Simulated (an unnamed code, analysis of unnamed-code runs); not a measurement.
## V_H (+1) in a 216-atom cell of MgH2 (P4_2/mnm)

How does the lattice of MgH2 (P4_2/mnm) respond to V_H at charge +1, and which states lie at the filling edge? The model is a cell of 216 host atoms with 1 H taken out.

Calculated with the unnamed code; plane-wave PAW DFT, PBEsol; relaxation and single points of a defect supercell at fixed charge in a uniform background.

## Step 1: The structure

The cell holds 215 atoms: 72 Mg and 143 H. Cell: a = 16.181 Å, b = 16.181 Å, c = 12.663 Å, α = 54.1°, β = 54.1°, γ = 71.9°. It derives from MgH2 (space group P4_2/mnm). Nearest the centre at fractional (0.315, 0.518, 0.625): Mg108 at 1.93 Å, Mg40 at 1.95 Å, Mg134 at 1.95 Å, H47 at 2.48 Å, H140 at 2.74 Å, H42 at 2.74 Å, H45 at 2.74 Å, H124 at 2.74 Å. The cell carries charge +1.

The host's dielectric constants go in as inputs: (4.16, 4.16, 4.21) for the electrons alone, (11.89, 11.89, 8.50) with the ions, from a response run on this crystal (DFPT, PBEsol) at that run's own cell.

The cell's shortest repeat is 12.7 Å.

## Step 2: Relaxing the atoms, PBEsol

Random displacements of about 0.05 Å break the site symmetry at the start, so that the relaxation can reach a distorted minimum if there is one. Forces are taken at the zone centre alone. The cell holds 1 electron fewer than the neutral one, with a uniform background that keeps it neutral on the whole.

Contents of qp1.relax_smeared/input.yaml:

```yaml
crystal:
  lattice:
    - [0.0, 4.47718515, 3.0077407]
    - [4.47718515, 0.0, 3.0077407]
    - [4.47718515, 4.47718515, 0.0]
  atoms:
    - { symbol: Mg, position: [0.25, 0.25, 0.25] }
    - { symbol: Mg, position: [0.75, 0.75, 0.75] }
    - { symbol: Mg, position: [0.0, 0.0, 0.0] }
    - { symbol: Mg, position: [0.5, 0.5, 0.5] }
    - { symbol: H, position: [0.0, 0.0, 0.69554375] }
    - { symbol: H, position: [0.5, 0.5, 0.19554375] }
    - { symbol: H, position: [0.44554375, 0.05445625, 0.75] }
    - { symbol: H, position: [0.94554375, 0.55445625, 0.25] }
    - { symbol: H, position: [0.0, 0.0, 0.30445625] }
    - { symbol: H, position: [0.5, 0.5, 0.80445625] }
    - { symbol: H, position: [0.05445625, 0.44554375, 0.75] }
    - { symbol: H, position: [0.55445625, 0.94554375, 0.25] }
  supercell: [3, 3, 2]
  defects: [{ vacancy: 43 }]
total_charge: 1
basis:
  ecutwfc: 420
  xc_grid: 2
hamiltonian:
  xc: pbesol
kpoints:
  mp_grid: { grid: [1, 1, 1] }
scf:
  occupations: { method: fermi_dirac, width: 0.01 }
  max_iter: 100
output:
  forces: true
  charged_corrections: { epsilon: [4.16, 4.16, 4.21], static_epsilon: [11.89, 11.89, 8.5] }
relax:
  f_tol: 0.01
  max_steps: 80
  random_displacement: { amplitude: 0.05, seed: 7 }
checkpoint:
  write: "../qp1.relax_smeared.run"
  compress: false
  write_wavefunctions: true
  write_every: 100000
```

Started as:

```console
$ dft run input.yaml --threads 4 --pin off --max-ram 15073MiB --backend cpu --events-out ev --progress --plain --runs-dir out
```

Numbers of over 12 decimals in the logs are rounded to 6 here.

Log:

```text
[... repeated set-up lines and file paths are left out, and long positions are rounded to six places ...]
Engine: dft, aarch64-unknown-linux-gnu
Pseudopotentials: kind: paw
Pseudopotential: Mg, paw, valence charge 10, recommended cutoff 420 eV (normal), Mg.paw
Pseudopotential: H, paw, valence charge 1, recommended cutoff 420 eV (normal), H.paw
Functional definition: PBEsol
  exchange = pbesol_x
  correlation = pbesol_c
Crystal: 215 atoms, lattice volume = 2170.466 Å³
Basis set: ecut = 420 eV, 42383 PW (Γ), exchange–correlation on 240×240×180 points (8 copies of the dense FFT grid, shifted against one another)
Bands: 646, of which v1, the nominal top of the filled ones, is band 431 counted from 1 (430 counted from 0)
Symmetry: 1 space group operations
k-points: 1
Non-local potential: Mg, projectors of the file, l = 0: 3, l = 1: 2, l = 2: 1
Non-local potential: H, projectors of the file, l = 0: 2, l = 1: 1
PAW form: soft (Blöchl's): semilocal exchange-correlation on the pseudo side does not see the compensation charge
PAW frozen core: Mg, regenerated for the run's functional, and the local potential with it (the file was generated under x = pbe(κ = 0.804, μ = 0.219515), c = pbe(β = 0.066725))
PAW one-centre angular grid: Mg, 110 points (default); XC on 64 Gauss nodes
PAW one-centre angular grid: H, 110 points (default); XC on 64 Gauss nodes
Initial density: superposition of atomic densities (neutral atoms scaled as one to the charged cell's electrons: chi_scale 0, normalization atom), corrected by the library's trained network
Initial wavefunctions: pseudopotential atomic-orbital guess
Functional: x = pbesol(κ = 0.804, μ = 0.123457), c = pbesol(β = 0.046)
SCF iter   1: F=—  HF=-139945.734332 eV  |F-HF|=—  |Δ(HF+E_count)|=         —  Δρ=7.62e-3  dr2=1.59e0  ethr=1.77e-3  ⟨swp⟩=6.0  Hψ=2622  notcnv=0  defer=105
preconditioner: auto → Resta (q_TF=auto, 2.339 Å⁻¹)  ε∞=2.9  [insulator: Δε(μ)=2.004 eV  Ē_g=9.857 eV  σ=0.010 eV  W_gap=1.00  n_scr=458 (ndim 8)  ℏωp=13.5 eV  f_vac=0.000  D(μ)=0.00/eV (n_scr^D=0)  ε∞_Penn≈2.9]
SCF iter   2: F=—  HF=-139945.320364 eV  |F-HF|=—  |Δ(HF+E_count)|=   4.14e-1  Δρ=3.78e-3  dr2=3.69e-1  ethr=1.84e-4  ⟨swp⟩=2.0  Hψ=748  notcnv=0  defer=210
SCF iter   3: F=—  HF=-139945.201302 eV  |F-HF|=—  |Δ(HF+E_count)|=   1.19e-1  Δρ=4.50e-4  dr2=5.81e-3  ethr=4.28e-5  ⟨swp⟩=3.0  Hψ=804  notcnv=0  defer=210
SCF iter   4: F=—  HF=-139945.201812 eV  |F-HF|=—  |Δ(HF+E_count)|=   5.10e-4  Δρ=1.14e-4  dr2=4.20e-4  ethr=6.74e-7  ⟨swp⟩=2.0  Hψ=798  notcnv=0  defer=210
SCF iter   5: F=—  HF=-139945.201839 eV  |F-HF|=—  |Δ(HF+E_count)|=   2.71e-5  Δρ=2.16e-5  dr2=1.09e-5  ethr=4.87e-8  ⟨swp⟩=2.0  Hψ=1078  notcnv=0  defer=210
SCF iter   6: F=-139945.201840 eV  HF=-139945.201840 eV  |F-HF|=2.73e-7  |Δ(HF+E_count)|=   7.23e-7  Δρ=6.18e-6  dr2=7.41e-7  ethr=2.90e-10  ⟨swp⟩=4.0  Hψ=1942  notcnv=0
SCF 1 converged in 6 iterations: F = -139945.201840 eV  dr2 = 7.41e-7
  greatest PAW one-centre occupation: 1.000 electrons in one spin orbital (limit 2), on the Mg atom at site 120 (counted from 0), in its partial waves of l = 0
relax step   1: F+E_penalty+E_count = -139945.20183986 eV  Δ(F+E_penalty+E_count) = +0.000e0 eV  max|allowed force component| = 1.313e0 eV/Å  Δτ_max = 0.0000 Å  (6 SCF iters, dr2 threshold 2.50e-6 eV, accepted)
[... the SCF cycles and remarks between the steps are left out from here to the last step ...]
relax step   2: F+E_penalty+E_count = -139947.08116850 eV  Δ(F+E_penalty+E_count) = -1.879e0 eV  max|allowed force component| = 2.847e-1 eV/Å  Δτ_max = 0.1951 Å  (5 SCF iters, dr2 threshold 1.00e-4 eV, accepted)
relax step   3: F+E_penalty+E_count = -139947.42476879 eV  Δ(F+E_penalty+E_count) = -3.436e-1 eV  max|allowed force component| = 6.512e-2 eV/Å  Δτ_max = 0.1340 Å  (6 SCF iters, dr2 threshold 5.07e-6 eV, accepted)
relax step   4: F+E_penalty+E_count = -139947.42922787 eV  Δ(F+E_penalty+E_count) = -4.459e-3 eV  max|allowed force component| = 4.884e-3 eV/Å  Δτ_max = 0.0221 Å  (5 SCF iters, dr2 threshold 2.65e-7 eV, accepted)
iter 1 solved again at ethr=3.95e-12 eV; its pass at ethr=3.10e-3 eV (dr2=3.40e-8 eV) is discarded
SCF iter   1: F=—  HF=-139947.429167 eV  |F-HF|=—  |Δ(HF+E_count)|=         —  Δρ=1.29e-6  dr2=3.43e-8  ethr=3.95e-12  ⟨swp⟩=2.0  Hψ=1793  notcnv=0  defer=210
SCF iter   2: F=-139947.429228 eV  HF=-139947.429228 eV  |F-HF|=7.51e-9  |Δ(HF+E_count)|=   6.10e-5  Δρ=6.45e-7  dr2=1.16e-8  ethr=3.95e-12  ⟨swp⟩=4.0  Hψ=1655  notcnv=0
SCF 5 converged in 2 iterations: F = -139947.429228 eV  dr2 = 1.16e-8
relax step   5: F+E_penalty+E_count = -139947.42922788 eV  Δ(F+E_penalty+E_count) = -6.985e-9 eV  max|allowed force component| = 4.877e-3 eV/Å  Δτ_max = 0.0000 Å  (2 SCF iters, accepted)
NSCF: frozen V_eff on 1 k-points
the band table was solved once a step of the walk had ended and its energy, with any forces and stress, was formed, with the checks that follow a solve (2519 applications of the Hamiltonian). They found nothing against the state; [...]
SCF converged after 2 iterations
Free energy (F): -139947.429228 eV
Harris-Foulkes:  -139947.429228 eV  (|F-HF|=7.51e-9)
Internal energy: -139947.429228 eV  (E = F + TS)
E sigma→0 (E₀):  -139947.429228 eV
Fermi energy:    3.615805 eV
--- Per-component energies (eV) ---
  E_band       = -26853.720566
  E_kinetic    = 7429.106378
  E_local      = -123803.014321  (includes V_loc(G=0)·N_el)
  E_nonlocal   = 7095.376241
  E_hartree    = 44379.626472
  E_xc         = -3347.615706
  E_vxc        = -4350.812281  (∫ρ·V_xc dr)
  E_paw        = -20300.069662  (= ΣΔE_a)
  E_vpaw       = -1983.450108  (= ΣTr[D̂ρ^β])
  E_aug_tail   = -0.182616  (compensation charges beyond the density's cutoff)
  E_ewald      = -51404.894098
  E_core_change = 4.238083  (= ΣΔE_core)
  E_smearing   = -0.000000  (= −TS)
  E_closure    = -0.000000  (closes the sum)
  E_deformation_potential = 10.126654  (in the stress; not in F)
  Σ components = -139947.429228   (vs F -139947.429228, Δ=0.00e0)
--- Forces (eV/Å), atoms counted from 1 ---
  atom   1  Mg    -0.00001103    -0.00096635     0.00068062
  atom   2  Mg     0.00068914    -0.00056563     0.00066126
  [... 37 atoms left out ...]
  atom  40  Mg    -0.00336531     0.00298678    -0.00259607
  [... 1 atom left out ...]
  atom  42  H     -0.00001450    -0.00045765     0.00038050
  [... 4 atoms left out ...]
  atom  47  H     -0.00273437     0.00395569     0.00039068
  [... 57 atoms left out ...]
  atom 105  H      0.00129238     0.00138910    -0.00047707
  [... 2 atoms left out ...]
  atom 108  Mg     0.00238217    -0.00265073     0.00029379
  [... 3 atoms left out ...]
  atom 112  H     -0.00129913    -0.00084393     0.00012056
  atom 113  H     -0.00116876    -0.00147738     0.00091885
  [... 2 atoms left out ...]
  atom 116  H      0.00151493     0.00130486    -0.00155296
  [... 7 atoms left out ...]
  atom 124  H      0.00019850    -0.00102838    -0.00012534
  [... 9 atoms left out ...]
  atom 134  Mg    -0.00365614     0.00202106     0.00309842
  [... 81 atoms left out ...]
  max |Σ_I F_I| component: 6.10e-5 eV/Å
--- Charged-cell corrections in eV (Makov–Payne, q = +1.000 e, ε = [11.890, 11.890, 8.500]) ---
  F (periodic)     = -139947.429228  (uncorrected; the corrections below are reported, never added to it)
  E_corr1          = +0.148194  (monopole, q²α_M/2ε̄L, of the cell on which ε is isotropic)
  F Makov-Payne    = -139947.281033  (F + E_corr1; no measured alignment; for a localised charge, not one spread in a band: unchecked)
  no potential alignment in this run, which stands beside a crystal: run the host's input off dft write-host-input, and read the two finished runs by dft place-levels (neither reads a slab, a wire or a sheet, whose cell leaves a vacuum)
--- Band table (eV) ---
  k-point 0: bands = ["-71.7168", "-71.7166", "-71.6478", "-71.4328", [... 638 left out ...] "13.1285", "13.1408", "13.1534", "13.1589"]
--- Relaxed structure (5 steps of the walk, 5 accepted, 0 SCFs on fresh bases) ---
  F+E_penalty+E_count = -139947.42922788 eV   max|allowed force component| = 4.877e-3 eV/Å
  atoms:
    - { symbol: Mg, position: [0.083205, 0.082953, 0.125661] }
    - { symbol: Mg, position: [0.250515, 0.249717, 0.375048] }
    [... 37 atoms left out ...]
    - { symbol: Mg, position: [0.143764, 0.503754, 0.764523] }
    [... 1 atom left out ...]
    - { symbol: H, position: [0.171017, 0.497342, 0.601206] }
    [... 4 atoms left out ...]
    - { symbol: H, position: [0.188716, 0.644709, 0.625057] }
    [... 57 atoms left out ...]
    - { symbol: H, position: [0.490251, 0.502170, 0.409590] }
    [... 2 atoms left out ...]
    - { symbol: Mg, position: [0.431659, 0.401751, 0.625118] }
    [... 3 atoms left out ...]
    - { symbol: H, position: [0.331219, 0.343190, 0.840632] }
    - { symbol: H, position: [0.490621, 0.501836, 0.602198] }
    [... 2 atoms left out ...]
    - { symbol: H, position: [0.331587, 0.342768, 0.648042] }
    [... 7 atoms left out ...]
    - { symbol: H, position: [0.335157, 0.662329, 0.354426] }
    [... 9 atoms left out ...]
    - { symbol: Mg, position: [0.329698, 0.689604, 0.485806] }
    [... 81 atoms left out ...]
```

Run time: 2.1 min. Hardware: 4 threads of Arm Neoverse V2, shared host; peak memory 4.1 GiB; 8.3 min of CPU time.

Step by step:

```
step  energy less that of the first step (eV)  largest force component (eV/Å)
   1                                   0.0000                          1.3129
   2                                  -1.8793                          0.2847
   3                                  -2.2229                          0.0651
   4                                  -2.2274                          0.0049
   5                                  -2.2274                          0.0049
```

The atoms that moved most (Å, from the sites as typed, ahead of the random displacement, the mean shift of all atoms taken out):

```
 atom      dx      dy      dz  length
 Mg40   0.178  -0.179  -0.173   0.307
Mg134   0.179  -0.178   0.173   0.306
Mg108  -0.201   0.201   0.000   0.284
  H46   0.061  -0.063  -0.159   0.182
 H130   0.062  -0.062   0.159   0.182
  H95  -0.109   0.109   0.000   0.154
 H112   0.066  -0.094   0.069   0.134
 H105   0.093  -0.067  -0.069   0.134
```

The largest force component ends at 0.0049 eV/Å, within the tolerance of 0.01 eV/Å. The energy fell by 2.23 eV, counted from the randomly displaced start.

Neighbours of the ideal centre at the end:

```
 atom  distance (Å)
Mg108         2.212
 Mg40         2.244
Mg134         2.244
  H47         2.403
 H105         2.614
 H112         2.615
 H116         2.619
 H113         2.622
 H124         2.659
  H42         2.661
  H45         2.664
 H140         2.666
```

(Part 1 of 2 ends here.)

[Logs are printed without paths, hosts, clocks, repeated set-up lines and the standing remarks that a program may print on its own settings, such as how far it seeks lower states.]

[Hosts, paths, dates, database ids (printed as entryN), source tags and the programs' standing remarks are cut or masked in the printed files.]

[A defect's name tells the site on which it was built; relaxed atoms can leave that site.]

[For some hosts the program warned that the k-mesh of the response run may be too coarse for force constants and the static dielectric constant; such warnings are not shown here.]
